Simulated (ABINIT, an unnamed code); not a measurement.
An input for ABINIT 10.8.3.22 (patched build) (Diamond (Fd-3m, 2 atoms a cell)):

```
acell 3*1.0 Angstrom
rprim 
  -0.000000000000 1.783370000000 1.783370000000
  1.783370000000 -0.000000000000 1.783370000000
  1.783370000000 1.783370000000 0.000000000000
ntypat 1
znucl 6
natom 2
typat 1 1
xred 
  -0.000000000000 0.000000000000 0.000000000000
  0.250000000000 0.250000000000 0.250000000000
pp_dirpath "pseudos"
pseudos "C.upf"
ecut 37
ngkpt 8 8 8
nshiftk 1
shiftk 0 0 0
kptopt 1
chksymbreak 0
istwfk *1
occopt 1
irdwfk 1
optdriver 3
nband 33
ecuteps 5.2
inclvkb 2
awtr 1
symchi 1
indata_prefix "in"
outdata_prefix "out"
tmpdata_prefix "tmp"
```

```sh
abinit run.abi > log
```

**Question.** Estimate wall time and host memory on 1 MPI rank of Arm Neoverse V2, shared host.

It took 53 s; on shared hardware allow 27 s to 1.8 min. Peak host memory was 0.2 GiB.

[Paths, hosts, dates, memory and timing lines, banners, echoed tables and standing remarks are left out of the program output.]

[Logs are printed without paths, hosts, clocks, repeated set-up lines and the standing remarks that a program may print on its own settings, such as how far it seeks lower states.]

[Runs of the session that timed out or met a known fault of the program may be left out.]

[Hosts, paths, dates, database ids (printed as entryN), source tags and the programs' standing remarks are cut or masked in the printed files.]

[G0W0 gaps are taken among the corrected bands and points alone; a level outside them can change the order at an edge.]

[Where the unnamed code stands beside ABINIT at settings called matched, ABINIT's density can come from a denser mesh and the files from another edition; pairs whose starting gaps differed by over 0.03 eV were left out, so agreement reads better than it is.]
